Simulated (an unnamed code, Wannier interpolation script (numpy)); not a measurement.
# Spin Hall response of LuH2, part 2 of 2

Aim: the intrinsic spin Hall conductivity of LuH2 and its change with filling.

unnamed code; PBE, plane waves, spinors with spin–orbit coupling; Wannier interpolation.

So far. Step 2 (Self-consistent run): The run, held to time reversal, converged; its Fermi energy lies at 13.17 eV on this program's zero. Step 3 (The Wannier set): The run wrote the overlaps, projections and energies for the next step.

**4. Interpolation on dense meshes**

Level of this step: Wannier interpolation of PBE plane-wave DFT on spinors with spin-orbit coupling, PAW potentials; rigid bands, intrinsic parts (Wannier interpolation script (numpy)).

The spin Berry curvature peaks sharply where spin–orbit coupling splits states near the Fermi energy, so the sum is repeated on finer meshes, and a temperature smooths the occupation step.

A script picks the subspace from the projections, lowers the spread by a short descent, and takes spin and orbital operators from the orthonormalised projections. Pairs of states closer than 0.02 eV are damped in the spin and orbital sums (the key broadening serves the optics alone). Meshes are rounded to multiples of the Wannier mesh, and the results are averaged over the point group, which imposes its zeros and equalities. The tops of the windows are set anew from the energies on the Wannier mesh. The key l_leaves_out drops the listed p shells from the orbital operator. 

File berry.in:

```
seed = w
model = projections
fermi_energy = 13.17206
temperature = 100
threads = 4
electrons = 19
meshes = 25 25 25  60 60 60  85 85 85
reduce_mesh = true
outer_window = 3.83 60.56
frozen_window = 3.83 16.17
subspace_iterations = 15
spread_steps = 150
start = atomic
l_leaves_out = 2  # p shells of the metals
broadening = 0.1
bands_file = bands.tsv
path = 0 0 0  0.5 0 0.5  0.625 0.25 0.625  0.375 0.375 0.75  0 0 0  0.5 0.5 0.5
check_window = 1.5
```

Started as:

```bash
$ python berry.py berry.in
```

Output:

```text
Wannier interpolation of Berry-phase quantities

 bands 94, functions 36, k-points 125 (5 5 5), neighbours 8
 states in the outer window: 80 to 84; frozen: 20 to 24
 subspace: Omega_I = 22.6697 A^2 after 15 iterations; least singular value of the projections 8.13e-02; spread descent 28 steps; share on the trial orbitals 0.9893
 total spread 39.2978 A^2
   n      centre (A)                     spread (A^2)
   1    0.0000    0.0000    0.0000     2.3400
   2    0.0000    0.0000    0.0000     2.3400
   3    0.0000    0.0000    0.0000     2.3018
   4    0.0000    0.0000    0.0000     2.3018
   5    0.0000    0.0000    0.0000     2.3019
   6    0.0000    0.0000    0.0000     2.3019
[...]
sums are averaged over 96 operations of the point group (48 with time reversal)
 Fermi level of the model for 19 electrons at 100 K: 13.2989 eV (+127 meV from the typed one)

 bands on the path within 1.5 eV of the Fermi level: miss against the run's own, r.m.s. 19.8 meV, largest 61 meV (232 levels)
 model ready after 16 s

 anomalous Hall conductivity at the Fermi level (S/cm)
   mesh            T = 0: yz          zx          xy    |  T: yz          zx          xy       seconds   points summed
   25   25   25          0.0         0.0         0.0  |         0.0         0.0         0.0      10.6     15625
   60   60   60          0.0         0.0         0.0  |         0.0         0.0         0.0       6.0      9000
   85   85   85          0.0         0.0         0.0  |         0.0         0.0         0.0      13.5     20625
 mesh 25 25 25: spin Hall z:xy x:yz y:zx     -56.3     -56.3     -56.3; orbital     648.6     648.6     648.6; Nernst   0.000   0.000   0.000
 mesh 60 60 60: spin Hall z:xy x:yz y:zx     -56.8     -56.8     -56.8; orbital     650.9     650.9     650.9; Nernst   0.000   0.000   0.000
 mesh 85 85 85: spin Hall z:xy x:yz y:zx     -56.8     -56.8     -56.8; orbital     651.9     651.9     651.9; Nernst   0.000   0.000   0.000
 largest part removed by the averaging on the shifted mesh 25 25 25 (noise of model and mesh): ahc 0, shc 0, ohc 1

 at the Fermi level, T = 100 K: states below 19.000, density of states 0.589 /eV a cell
[...]
plasma energies xx yy zz (eV):    4.798    4.798    4.798
[...]
spin Hall conductivity ((hbar/e) S/cm); rows current, columns field
   x         0.0        0.0        0.0
             0.0        0.0      -56.8
             0.0       56.8        0.0
   y         0.0        0.0       56.8
             0.0        0.0        0.0
           -56.8        0.0        0.0
   z         0.0      -56.8        0.0
            56.8        0.0        0.0
             0.0        0.0        0.0
 orbital (atom-centred) Hall conductivity ((hbar/e) S/cm); rows current, columns field
   x         0.0        0.0        0.0
             0.0        0.0      651.9
             0.0     -651.9        0.0
   y         0.0        0.0     -651.9
             0.0        0.0        0.0
           651.9        0.0        0.0
   z         0.0      651.9        0.0
          -651.9        0.0        0.0
             0.0        0.0        0.0
[...]
done after 46 s
```

Wall time 47 s (4 threads of Arm Neoverse V2, shared host); peak memory 0.71 GiB.

Counting electrons on the dense mesh moves the Fermi energy by +127 meV from the typed one; the mesh and smearing of the self-consistent run and the miss of the model all enter. All sums of the script use the moved value.

The model follows the run's bands within 1.5 eV of the Fermi energy to 20 meV r.m.s. and 61 meV at worst, inside the 50 and 400 meV that were set as limits.

Wannier model against the run's bands. The electronic bands at the labelled points (eV, zero at the Fermi level of the self-consistent run; # counts the bands kept):

```tsv
point	#17	#18	#19	#20	#21	#22	#23	#24
Γ	-0.46	-0.46	1.48	1.48	1.48	1.48	1.69	1.69
0.47 of the way	-3.22	-3.22	1.52	1.52	2.52	2.52	2.72	2.72
X	-3.65	-3.65	-2.18	-2.18	6.06	6.06	6.21	6.21
0.53 of the way	-3.73	-3.73	-1.89	-1.89	5.24	5.24	5.94	5.94
U	-3.82	-3.82	-1.24	-1.24	3.99	3.99	4.86	4.86
0.53 of the way	-3.92	-3.92	-0.70	-0.70	2.22	2.22	5.26	5.26
K	-3.82	-3.82	-1.24	-1.24	3.99	3.99	4.86	4.86
0.47 of the way	-3.46	-3.46	1.06	1.06	2.86	2.86	2.98	2.98
Γ	-0.46	-0.46	1.48	1.48	1.48	1.48	1.69	1.69
0.47 of the way	-2.77	-2.77	1.82	1.82	2.07	2.07	4.24	4.24
L	-3.66	-3.66	1.50	1.50	1.74	1.74	5.88	5.88
```

The same for DFT:

```tsv
point	#17	#18	#19	#20	#21	#22	#23	#24
Γ	-0.46	-0.46	1.48	1.48	1.48	1.48	1.69	1.69
X	-3.67	-3.67	-2.16	-2.16	5.98	5.98	6.03	6.03
U	-3.82	-3.82	-1.25	-1.25	3.76	3.76	4.22	4.22
K	-3.82	-3.82	-1.25	-1.25	3.76	3.76	4.22	4.22
Γ	-0.46	-0.46	1.48	1.48	1.48	1.48	1.69	1.69
L	-3.65	-3.65	1.50	1.50	1.75	1.75	4.98	4.98
```

On the meshes from coarse to fine the spin Hall component z:xy at 100 K reads -56, -57 and -57 (hbar/e) S/cm. The last step changes it by under 1 %, so at the Fermi energy the sum has settled for this model.

T = 100 K, mesh [85, 85, 85]. Table of spin Hall conductivity, z:xy = x:yz = y:zx by shift of the Fermi energy, zero at the neutral filling:

shift of the Fermi energy (eV), spin Hall conductivity, z:xy = x:yz = y:zx ((hbar/e) S/cm) and a bar from the least value:
```
    -1.50          2 ##############################
    -1.40          2 ##############################
    -1.35          2 ##############################
    -1.25          1 ##############################
    -1.20          0 ##############################
    -1.10         -1 ##############################
    -1.00         -5 ##############################
    -0.95         -7 ##############################
    -0.85        -12 ##############################
    -0.75        -17 #############################
    -0.70        -19 #############################
    -0.60        -24 #############################
    -0.55        -26 #############################
    -0.45        -31 #############################
    -0.35        -36 #############################
    -0.30        -39 #############################
    -0.20        -44 #############################
    -0.10        -50 ############################
    -0.05        -53 ############################
     0.00        -57 ############################
     0.05        -60 ############################
     0.10        -64 ############################
     0.20        -72 ############################
     0.30        -82 ############################
     0.35        -87 ###########################
     0.45        -98 ###########################
     0.55       -112 ###########################
     0.60       -121 ##########################
     0.70       -140 ##########################
     0.75       -150 ##########################
     0.85       -177 #########################
     0.95       -212 ########################
     1.00       -234 #######################
     1.10       -290 #####################
     1.20       -373 ###################
     1.25       -431 #################
     1.35       -608 ############
     1.40       -762 #######
     1.50      -1015
```

**5. A check by hand**

The volume an atom is 10.62 Å³, and its cube root, d = 2.20 Å, serves as a length scale. One conductance quantum over that length gives (e²/h)/d = 3.874×10⁻⁵ S / 2.20×10⁻⁸ cm = 1761 S/cm. The computed -57 (ħ/e) × S/cm is -0.03 of that. For a sample with a resistivity of 50 μΩ cm (σ = 2×10⁴ S/cm, a value assumed for the example) the spin Hall angle, θ = (2e/ħ) σ_s/σ, would be 2 × -57/20000 = -0.57 %; authors who leave out the factor 2 quote half of that.

**6. Summary of results**

| Quantity | Value |
| --- | --- |
| spin Hall conductivity z:xy (spin:current,field) at 100 K | -57 (hbar/e) S/cm |
| Wannier functions | 36, miss along the path 20 meV r.m.s. near the Fermi energy |

**Reading.** The spin Hall conductivity z:xy is -57 (hbar/e) S/cm, a small value. Only the intrinsic part is computed; wherever there are carriers, scattering adds side-jump and skew parts of either sign.

[Logs and program files are shortened in this print: banners, set-up blocks, solver, clock and traceback lines can be left out without a mark of their own.]

[Logs are printed without paths, hosts, clocks, repeated set-up lines and the standing remarks that a program may print on its own settings, such as how far it seeks lower states.]

[Hosts, paths, dates, database ids (printed as entryN), source tags and the programs' standing remarks are cut or masked in the printed files.]

[Where a cell is said to come from a database of computed structures, the database is the Materials Project.]

[Lattice constants of own cells that a recipe calls measured were typed without a cited source.]
